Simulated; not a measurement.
**Bands, cutoff and cost in G0W0 for GaS (layers cut from the bulk crystal)**

Wanted: a G0W0 gap for GaS (layers cut from the bulk crystal) that is converged in bands and cutoff, or an estimate of the limit.

Program: an electronic-structure code. Level of theory: G0W0 on PBEsol, plane waves, PAW; PAW set soft_1. Results are calculated unless marked as measured.

## 1. The starting structure

The cell holds 12 atoms: 6 S and 6 Ga. Its edges and angles: a = 3.547 Å, b = 3.547 Å, c = 62.400 Å, α = 90.0°, β = 90.0°, γ = 120.0°. It derives from GaS. Regions: layer 1, 4 atoms (2 S and 2 Ga); layer 2, 4 atoms (2 S and 2 Ga); layer 3, 4 atoms (2 S and 2 Ga). Vacuum lies along c.

The structure was relaxed with PBEsol-D3(BJ). The runs that relaxed it are not among those shown. The Coulomb interaction is cut off across the vacuum.

## 2. 228 empty bands, screening to 28 eV

Now the one-shot GW correction: screening in the RPA, then the self-energy of the levels asked for. This step takes PAW set soft_1 files.

Contents of input.yaml:

```yaml
crystal:
  lattice:
    - [3.546682713, 0.0, 0.0]
    - [-1.7733413565, 3.0715173286, 0.0]
    - [0.0, 0.0, 62.4]
  atoms:
    - { symbol: S, position: [0.7619484633, 0.2380515367, 0.3430951414] }
    - { symbol: Ga, position: [0.0952817967, 0.9047182033, 0.3605899108] }
    - { symbol: Ga, position: [0.0952817967, 0.9047182033, 0.3993450493] }
    - { symbol: S, position: [0.42861513, 0.57138487, 0.4167688374] }
    - { symbol: S, position: [0.0952817967, 0.9047182033, 0.4632250807] }
    - { symbol: Ga, position: [0.42861513, 0.57138487, 0.4806389071] }
    - { symbol: Ga, position: [0.42861513, 0.57138487, 0.5193610929] }
    - { symbol: S, position: [0.7619484633, 0.2380515367, 0.5367749193] }
    - { symbol: S, position: [0.42861513, 0.57138487, 0.5832311626] }
    - { symbol: Ga, position: [0.7619484633, 0.2380515367, 0.6006549507] }
    - { symbol: Ga, position: [0.7619484633, 0.2380515367, 0.6394100892] }
    - { symbol: S, position: [0.0952817967, 0.9047182033, 0.6569048586] }
  periodic: [true, true, false]
kpoints:
  mp_grid: { grid: [6, 6, 1] }
hamiltonian:
  xc: pbesol
  pseudopotentials: { kind: paw, paw: { folder: soft_1 }, xc_functional: pbe }
scf:
  occupations: { method: fixed }
gw:
  n_empty_bands: 228
  ecut_chi: 28
  qp_bands: [v4, c4]
  qp_kpoints: band_edges
  screening: { model: contour_deformation }
```

The run is started by

```bash
$ dft run input.yaml --threads 4 --pin off --max-ram 17510MiB --backend cpu --events-out ev --progress --plain --runs-dir out
```

Numbers of over 12 decimals in the logs are rounded to 6 here.

Log:

```text
Engine: dft, aarch64-unknown-linux-gnu
Pseudopotentials: kind: paw
Pseudopotential: S, paw, valence charge 6, recommended cutoff 420 eV (normal), soft_1/S.paw
Pseudopotential: Ga, paw, valence charge 13, recommended cutoff 420 eV (normal), soft_1/Ga.paw
Functional definition: PBEsol
  exchange = pbesol_x
  correlation = pbesol_c
Crystal: 12 atoms, lattice volume = 679.767 Å³
Basis set: ecut = 420 eV, 13163 PW (Γ)
Bands: 69, of which v1, the nominal top of the filled ones, is band 57 counted from 1 (56 counted from 0)
Symmetry: 12 space group operations
Space group: P-3m1 (ITA 164), of the structure as read, at distance tolerance 8.8e-5 Å
k-points: 7 of 36
Non-local potential: S, projectors of the file, l = 0: 2, l = 1: 2, l = 2: 1
Non-local potential: Ga, projectors of the file, l = 0: 2, l = 1: 2, l = 2: 3, l = 3: 1
PAW form: soft (Blöchl's): semilocal exchange-correlation on the pseudo side does not see the compensation charge
PAW frozen core: S, regenerated for the run's functional, and the local potential with it (the file was generated under x = pbe(κ = 0.804, μ = 0.219515), c = pbe(β = 0.066725))
PAW frozen core: Ga, regenerated for the run's functional, and the local potential with it (the file was generated under x = pbe(κ = 0.804, μ = 0.219515), c = pbe(β = 0.066725))
PAW one-centre angular grid: S, 110 points (default); XC on 64 Gauss nodes
PAW one-centre angular grid: Ga, 590 points (default); XC on 64 Gauss nodes
Initial density: superposition of atomic densities (neutral atoms: chi_scale 0, normalization atom)
Initial wavefunctions: pseudopotential atomic-orbital guess
Functional: x = pbesol(κ = 0.804, μ = 0.123457), c = pbesol(β = 0.046)
SCF iter   1: F=—  HF=-27777.504446 eV  |F-HF|=—  |Δ(HF+E_count)|=         —  Δρ=2.58e-2  dr2=4.65e0  ethr=3.10e-3  ⟨swp⟩=7.0  Hψ=2269  notcnv=0  defer=61
preconditioner: auto → Resta (q_TF=auto, 2.026 Å⁻¹)  ε∞=2.2  [insulator: Δε(μ)=2.061 eV  Ē_g=13.809 eV  n_scr=40 (ndim 8)  ℏωp=15.2 eV  f_vac=0.629  ε∞_Penn≈2.2  vacuum switching on, ρ_ref=1.4e-2 e/Å³]
SCF iter   2: F=—  HF=-27776.423018 eV  |F-HF|=—  |Δ(HF+E_count)|=    1.08e0  Δρ=1.39e-2  dr2=9.08e-1  ethr=3.10e-3  ⟨swp⟩=3.9  Hψ=1095  notcnv=0  defer=67
SCF iter   3: F=—  HF=-27776.343380 eV  |F-HF|=—  |Δ(HF+E_count)|=   7.96e-2  Δρ=5.51e-3  dr2=1.93e-1  ethr=7.96e-4  ⟨swp⟩=4.1  Hψ=954  notcnv=0  defer=70
SCF iter   4: F=—  HF=-27776.319534 eV  |F-HF|=—  |Δ(HF+E_count)|=   2.38e-2  Δρ=1.55e-3  dr2=1.09e-2  ethr=1.70e-4  ⟨swp⟩=4.0  Hψ=1152  notcnv=0  defer=70
SCF iter   5: F=—  HF=-27776.318672 eV  |F-HF|=—  |Δ(HF+E_count)|=   8.62e-4  Δρ=3.38e-4  dr2=6.54e-4  ethr=9.56e-6  ⟨swp⟩=2.6  Hψ=1046  notcnv=0  defer=70
SCF iter   6: F=—  HF=-27776.318367 eV  |F-HF|=—  |Δ(HF+E_count)|=   3.05e-4  Δρ=1.41e-4  dr2=1.21e-4  ethr=5.74e-7  ⟨swp⟩=3.0  Hψ=1157  notcnv=0  defer=70
SCF iter   7: F=—  HF=-27776.318475 eV  |F-HF|=—  |Δ(HF+E_count)|=   1.08e-4  Δρ=4.36e-5  dr2=7.88e-5  ethr=1.06e-7  ⟨swp⟩=3.0  Hψ=977  notcnv=0  defer=69
SCF iter   8: F=—  HF=-27776.318474 eV  |F-HF|=—  |Δ(HF+E_count)|=   1.25e-6  Δρ=2.36e-5  dr2=2.06e-5  ethr=6.91e-8  ⟨swp⟩=2.7  Hψ=605  notcnv=0  defer=63
SCF iter   9: F=—  HF=-27776.318474 eV  |F-HF|=—  |Δ(HF+E_count)|=   1.75e-7  Δρ=9.69e-6  dr2=2.41e-6  ethr=1.81e-8  ⟨swp⟩=3.0  Hψ=888  notcnv=0  defer=63
SCF iter  10: F=—  HF=-27776.318474 eV  |F-HF|=—  |Δ(HF+E_count)|=   5.74e-8  Δρ=3.67e-6  dr2=3.20e-7  ethr=2.12e-9  ⟨swp⟩=2.9  Hψ=922  notcnv=0  defer=63
SCF iter  11: F=-27776.318474 eV  HF=-27776.318474 eV  |F-HF|=4.65e-9  |Δ(HF+E_count)|=   1.88e-8  Δρ=1.19e-6  dr2=1.04e-8  ethr=8.77e-11  ⟨swp⟩=22.1  Hψ=2930  notcnv=0
SCF 1 converged in 11 iterations: F = -27776.318474 eV  dr2 = 1.04e-8
  greatest PAW one-centre occupation: 0.995 electrons in one spin orbital (limit 2), on the Ga atom at site 10 (counted from 0), in its partial waves of l = 2
NSCF: frozen V_eff on 7 k-points
G₀W₀ screening: q 1/7
[... further progress lines ...]
SCF converged after 11 iterations
Free energy (F): -27776.318474 eV
Harris-Foulkes:  -27776.318474 eV  (|F-HF|=4.65e-9)
Internal energy: -27776.318474 eV  (E = F + TS)
E sigma→0 (E₀):  -27776.318474 eV
Fermi energy:    -5.667397 eV
--- Per-component energies (eV) ---
  E_band       = -1834.088463
  E_kinetic    = 1306.606779
  E_local      = -904575.356512  (includes V_loc(G=0)·N_el)
  E_nonlocal   = -343.557717
  E_hartree    = 452555.354941
  E_xc         = -905.578750
  E_vxc        = -832.375659  (∫ρ·V_xc dr)
  E_paw        = -15265.929587  (= ΣΔE_a)
  E_vpaw       = -2500.130392  (= ΣTr[D̂ρ^β])
  E_aug_tail   = -0.001258  (compensation charges beyond the density's cutoff)
  E_ewald      = 439446.594059
  E_core_change = 5.549571  (= ΣΔE_core)
  E_smearing   = -0.000000  (= −TS)
  E_closure    = -0.000000  (closes the sum)
  Σ components = -27776.318474   (vs F -27776.318474, Δ=0.00e0)
--- Band table (eV; the first three rows and the last of 7) ---
  k-point 0: bands = [... 53 lower, -6.9233, -6.8965, -6.3010, -5.6674, -3.7141, -3.4293, -3.1821, -2.6048, ... 8 higher]
  k-point 1: bands = [... 53 lower, -7.2703, -6.5574, -6.1681, -5.7876, -2.7856, -2.7006, -2.5965, -2.0248, ... 8 higher]
  k-point 2: bands = [... 53 lower, -7.8658, -6.7518, -6.6615, -6.5954, -3.7153, -3.4715, -3.2480, -2.9366, ... 8 higher]
  k-point 6: bands = [... 53 lower, -8.1951, -7.5738, -7.5738, -7.4936, -3.2446, -3.2446, -2.9514, -2.8664, ... 8 higher]
  ° read free of the cell's end (the report's vacuum.weakly_bound_levels)
--- G₀W₀: contour deformation, 6 samples at zero and on the imaginary axis and 2 off it, 36 q-points, 228 empty bands' worth ---
  eigenvalues of the whole cell's RPA ε∞ on this k-mesh (on a slab, of 1 + 4πα/V) = 1.2984, 3.2748, 3.2748; static W/v taken at q = 0 is 0.399854
  gw.qp_kpoints: band_edges: 7 of 7 stored k-points solved, in 1 pass; an edge of the gap read off the rows below is read off those points alone
    ik  band        ε_KS         Σx   Σc(E_QP)       V_xc       Z   E_QP_lin       E_QP  E_QP is
     0    54     -6.9233   -19.3618     2.5133   -16.7408  0.7729    -7.0313    -7.0311  root
     0    55     -6.8965   -16.5021     2.1605   -14.0646  0.7675    -7.1749    -7.1735  root
     0    56     -6.3010   -16.7214     1.9774   -14.5558  0.7737    -6.4897    -6.4892  root
     0    57     -5.6674   -17.1391     1.8596   -15.2842  0.7804    -5.6627    -5.6627  root
     0    58     -3.7141   -10.4085    -3.2508   -14.8299  0.7990    -2.5255    -2.5434  root
     0    59     -3.4293   -10.4292    -3.2159   -14.8845  0.7944    -2.1667    -2.1898  root
     0    60     -3.1821   -10.3653    -3.3503   -14.9899  0.7933    -1.8833    -1.9079  root
     0    61     -2.6048    -8.8042    -3.6409   -13.6697  0.7977    -1.3570    -1.3802  root
     1    54     -7.2703   -19.1370     2.5900   -16.4113  0.7701    -7.4064    -7.4061  root
     1    55     -6.5574   -16.6605     2.1362   -14.3213  0.7727    -6.7609    -6.7603  root
     1    56     -6.1681   -17.0404     2.0775   -14.8132  0.7745    -6.3180    -6.3177  root
     1    57     -5.7876   -17.4605     2.0351   -15.3928  0.7788    -5.8202    -5.8202  root
     1    58     -2.7856    -9.6214    -3.4309   -14.3007  0.7920    -1.5124    -1.5372  root
     1    59     -2.7006    -9.6471    -3.4233   -14.3549  0.7893    -1.3875    -1.4160  root
     1    60     -2.5965    -9.8366    -3.4762   -14.6276  0.7883    -1.2517    -1.2818  root
     1    61     -2.0248    -9.0606    -3.6289   -13.9851  0.7845    -0.6973    -0.7293  root
     2    54     -7.8658   -18.8622     2.7495   -15.9268  0.7640    -8.0523    -8.0518  root
     2    55     -6.7518   -16.6961     2.1367   -14.4308  0.7730    -6.8806    -6.8803  root
     2    56     -6.6615   -16.8812     2.1450   -14.5841  0.7716    -6.8139    -6.8136  root
     2    57     -6.5954   -17.0977     2.1910   -14.7873  0.7729    -6.7150    -6.7147  root
     2    58     -3.7153    -7.9389    -3.2409   -12.0335  0.7995    -2.8522    -2.8616  root
     2    59     -3.4715    -8.3163    -3.2222   -12.4915  0.7954    -2.5055    -2.5185  root
     2    60     -3.2480    -9.0675    -3.2730   -13.4438  0.7931    -2.1264    -2.1448  root
     2    61     -2.9366    -8.5346    -3.3302   -12.9376  0.7912    -1.8455    -1.8639  root
[...]
6    54     -8.1951   -17.7870     3.0430   -14.3821  0.7303    -8.5604    -8.5571  root
     6    55     -7.5738   -16.3277     2.2256   -13.9250  0.7705    -7.7516    -7.7510  root
     6    56     -7.5738   -16.3277     2.2256   -13.9250  0.7705    -7.7516    -7.7510  root
     6    57     -7.4936   -16.5397     2.2651   -14.1395  0.7730    -7.6290    -7.6287  root
     6    58     -3.2446    -7.1077    -3.3076   -11.1537  0.7955    -2.4988    -2.5063  root
     6    59     -3.2446    -7.1077    -3.3076   -11.1537  0.7955    -2.4988    -2.5063  root
     6    60     -2.9514    -7.6192    -3.3274   -11.7827  0.7896    -2.1041    -2.1153  root
     6    61     -2.8664    -7.5087    -3.3222   -11.6419  0.7875    -2.0445    -2.0554  root
```

Elapsed: 4.6 min, on 4 threads of Arm Neoverse V2, shared host; peak memory 2.8 GiB.

In the SCF lines HF is the Harris–Foulkes energy and dr2 the Hartree energy of the density residual, in eV; the loop may stop once dr2 is under the threshold and the program's other checks hold. Hψ counts applications of the Hamiltonian.

Numbers from this step:

| Item | Value |
| --- | --- |
| bands summed | 285 |
| plane waves in the screening matrix | 263 |
| q-points in the mesh | 36 |
| G0W0 gap on the mesh | 2.435 eV |
| k of the valence top | 0, 0, 0 |
| k of the conduction bottom | 0, -0.5, 0 |
| starting gap on the mesh | 1.740 eV |
| Z at the valence top | 0.7804 |
| Z at the conduction bottom | 0.7980 |
| least direct G0W0 gap on the computed points | 3.119 eV |

The gap on the mesh goes from 1.74 eV to 2.43 eV, a correction of +0.69 eV. Between the two edge states, bare exchange in place of the xc potential would open the gap by 5.68 eV, and correlation takes back 4.98 eV.

## 3. 545 empty bands, screening to 50 eV

Another rung: the empty bands reach about as high as the screening cutoff, so the two stay in balance.

Changes to input.yaml since step 2:

```diff
@@ -26,5 +26,6 @@
   occupations: { method: fixed }
+  convergence: { dr2_threshold: 1.0e-10 }
 gw:
-  n_empty_bands: 228
-  ecut_chi: 28
+  n_empty_bands: 545
+  ecut_chi: 50.0
   qp_bands: [v4, c4]
```

Log:

```text
[...]
Crystal: 12 atoms, lattice volume = 679.767 Å³
Basis set: ecut = 420 eV, 13163 PW (Γ)
Bands: 69, of which v1, the nominal top of the filled ones, is band 57 counted from 1 (56 counted from 0)
[... 1 set-up line as in the run before ...]
[...]
k-points: 7 of 36
[...]
SCF iter   1: F=—  HF=-27777.504446 eV  |F-HF|=—  |Δ(HF+E_count)|=         —  Δρ=2.58e-2  dr2=4.65e0  ethr=3.10e-3  ⟨swp⟩=7.0  Hψ=2269  notcnv=0  defer=61
[...]
SCF iter  15: F=-27776.318474 eV  HF=-27776.318474 eV  |F-HF|=1.81e-9  |Δ(HF+E_count)|=  4.91e-10  Δρ=2.07e-8  dr2=6.18e-12  ethr=1.00e-12  ⟨swp⟩=3.6  Hψ=1247  notcnv=0
SCF 1 converged in 15 iterations: F = -27776.318474 eV  dr2 = 6.18e-12
[...]
NSCF: frozen V_eff on 7 k-points
G₀W₀ screening: q 1/7
[... further progress lines ...]
SCF converged after 15 iterations
Free energy (F): -27776.318474 eV
[...]
Internal energy: -27776.318474 eV  (E = F + TS)
E sigma→0 (E₀):  -27776.318474 eV
Fermi energy:    -5.667398 eV
[...]
--- Band table (eV; the first three rows and the last of 7) ---
  k-point 0: bands = [... 53 lower, -6.9233, -6.8965, -6.3010, -5.6674, -3.7140, -3.4293, -3.1821, -2.6048, ... 8 higher]
  k-point 1: bands = [... 53 lower, -7.2703, -6.5574, -6.1681, -5.7876, -2.7856, -2.7006, -2.5965, -2.0248, ... 8 higher]
  k-point 2: bands = [... 53 lower, -7.8658, -6.7518, -6.6615, -6.5954, -3.7153, -3.4714, -3.2480, -2.9366, ... 8 higher]
  k-point 6: bands = [... 53 lower, -8.1951, -7.5738, -7.5738, -7.4936, -3.2446, -3.2446, -2.9514, -2.8664, ... 8 higher]
  ° read free of the cell's end (the report's vacuum.weakly_bound_levels)
[...]
bands read: the sum over 602 bands ends inside a degenerate multiplet in 2 slots, whose members it reads at an even weight; the widest, k=0: bands 602 to 603 (counted from 1) at 1/2 each
[...]
0    54     -6.9233   -19.3618     2.2620   -16.7407  0.7647    -7.2842    -7.2824  root
     0    55     -6.8965   -16.5021     1.9431   -14.0646  0.7612    -7.3955    -7.3909  root
     0    56     -6.3010   -16.7214     1.7397   -14.5558  0.7665    -6.7295    -6.7269  root
     0    57     -5.6674   -17.1391     1.5869   -15.2842  0.7721    -5.9362    -5.9354  root
     0    58     -3.7140   -10.4085    -3.4877   -14.8299  0.7917    -2.7697    -2.7803  root
     0    59     -3.4293   -10.4292    -3.4688   -14.8845  0.7870    -2.4295    -2.4428  root
     0    60     -3.1821   -10.3652    -3.6214   -14.9899  0.7857    -2.1649    -2.1789  root
     0    61     -2.6048    -8.8042    -3.9000   -13.6697  0.7922    -1.6258    -1.6393  root
[...]
6    58     -3.2446    -7.1077    -3.4929   -11.1537  0.7924    -2.6876    -2.6916  root
     6    59     -3.2446    -7.1077    -3.4929   -11.1537  0.7924    -2.6876    -2.6916  root
     6    60     -2.9514    -7.6192    -3.5232   -11.7827  0.7861    -2.3050    -2.3111  root
     6    61     -2.8664    -7.5087    -3.5126   -11.6419  0.7840    -2.2399    -2.2459  root
```

It took 14 min on 4 threads; peak memory 5.8 GiB.

Numbers from this step:

| Quantity | Value |
| --- | --- |
| bands summed | 602 |
| plane waves in the screening matrix | 515 |
| q-points in the mesh | 36 |
| G0W0 gap on the mesh | 2.534 eV |
| k of the valence top | 0, 0, 0 |
| k of the conduction bottom | 0, -0.5, 0 |
| starting gap on the mesh | 1.740 eV |
| Z at the valence top | 0.7721 |
| Z at the conduction bottom | 0.7941 |
| least direct G0W0 gap on the computed points | 3.155 eV |

Against the run with 6×6×1 mesh, 228 empty bands, screening to 28 eV, PAW set soft_1 files, the gap moves by +0.10 eV.

## 4. Side by side

Times are wall times on 4 threads of Arm Neoverse V2, shared host, good to a factor of about two.

```csv
mesh,files,frequency,bands summed,cutoff (eV),start (eV),G0W0 (eV),time,host memory (GiB)
6×6×1,PAW set soft_1,contour deformation,285,28,1.740,2.435,4.6 min,2.8
6×6×1,PAW set soft_1,contour deformation,602,50,1.740,2.534,14 min,5.8
```

How the two edges are built up, in eV (the quasiparticle level is the starting level plus Σx plus Σc less Vxc):

```
      run               edge  start      Σx     Σc     Vxc     Z     QP
285 bands        valence top  -5.67  -17.14   1.86  -15.28  0.78  -5.66
285 bands  conduction bottom  -3.93   -8.18  -3.12  -12.00  0.80  -3.23
602 bands        valence top  -5.67  -17.14   1.59  -15.28  0.77  -5.94
602 bands  conduction bottom  -3.93   -8.18  -3.30  -12.00  0.79  -3.40
```

## 5. What came out

| Quantity | Value |
| --- | --- |
| 285 bands, 28 eV | 2.435 eV |
| 602 bands, 50 eV | 2.534 eV |
| estimated limit in bands and cutoff | 2.62 eV |
| mesh and start | 6×6×1, PBEsol |

**Reading.** A line in one over the bands through the two rungs gives 2.62 eV, +0.09 eV from the top rung; with two points alone it is an unchecked estimate. The rungs stand 0.19 eV (285 bands) and 0.09 eV (602 bands) from it. From 285 to 602 bands the gap moves by +0.10 eV while the time grows 3.0-fold. Σc changes by −0.27 eV at the valence top and −0.17 eV at the conduction bottom, so the levels themselves move more than the gap between them. The mesh in the plane is coarse for a sheet; gap and any exciton binding can still move on denser ones. The many-body steps are scalar-relativistic: spin-orbit coupling is not in them.

[Paths, hosts, dates, memory and timing lines, banners, echoed tables and standing remarks are left out of the program output.]

[Logs are printed without paths, hosts, clocks, repeated set-up lines and the standing remarks that a program may print on its own settings, such as how far it seeks lower states.]

[Runs of the session that timed out or met a known fault of the program may be left out.]

[Cells called generated may have been cut or substituted from an entry of the Crystallography Open Database or the Materials Project.]

[Hosts, paths, dates, database ids (printed as entryN), source tags and the programs' standing remarks are cut or masked in the printed files.]
